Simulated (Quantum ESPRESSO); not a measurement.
# HfO2: pressure against volume, fitted and tested on a withheld row

System: HfO2, 1 Hf and 2 O in the cell, space group Fm-3m. From the study “HfO2 (Fm-3m): pressure coefficients of the zone-centre modes”.

Method: DFT PBEsol, scalar-relativistic, plane waves, PseudoDojo norm-conserving pseudopotentials (Quantum ESPRESSO 7.5). Settings shared by all rows: cutoff 92 Ry, 8×8×8 k-mesh, fixed occupations, SCF threshold 1.00e-12 Ry.

Each row is one run; the cell is scaled evenly and the fractional positions agree within 0.0002.

The table, with one value held back (times on 4 MPI ranks of Arm Neoverse V1, shared host):

```csv
volume (Å³/atom),pressure (GPa),time
9.8892,20.00,21 s
10.006,16.00,24 s
10.129,?,17 s
10.261,8.00,21 s
10.402,4.00,24 s
10.553,0.00,21 s
10.717,-4.00,24 s
```

Choose a law, fit it, and give the withheld pressure (volume = 10.129 Å³/atom).

**Law.** The bulk modulus is B = −dP/d ln V, and it changes with volume, so the pressure is fitted as a parabola in u = ln(V/10.261). In symbols, P = c0 + c1 u + c2 u², with pressure in GPa.

**Fit.** Least squares on 6 rows gives c0 = 8.0071, c1 = -302.465 and c2 = 606.826.

```csv
volume (Å³/atom),u,computed,fit,computed − fit
9.8892,-0.036907,20.00,19.997,0.003
10.006,-0.025165,16.00,16.003,-0.003
10.261,0,8.00,8.007,-0.007
10.402,0.013648,4.00,3.992,0.008
10.553,0.02806,0.00,-0.002,0.002
10.717,0.043481,-4.00,-3.997,-0.003
```

At V = 10.261, where u = 0, the slope gives B = −dP/d ln V = 302 GPa. The fit crosses zero pressure at u = 0.0281, V = 10.55 Å³/atom.

**Prediction.** At volume = 10.129 Å³/atom, u = -0.012948, so the law predicts 12.025 GPa. The computed value is 12.00 GPa, 0.025 below the prediction (0.2 % of it). The row lies between fitted rows, so this is an interpolation. The miss is 5.1 times the rms residual of the fit, 0.005.

[Host names and launcher messages were left out of these logs when they were recorded.]

[Logs are printed without paths, hosts, clocks, repeated set-up lines and the standing remarks that a program may print on its own settings, such as how far it seeks lower states.]

[Hosts, paths, dates, database ids (printed as entryN), source tags and the programs' standing remarks are cut or masked in the printed files.]
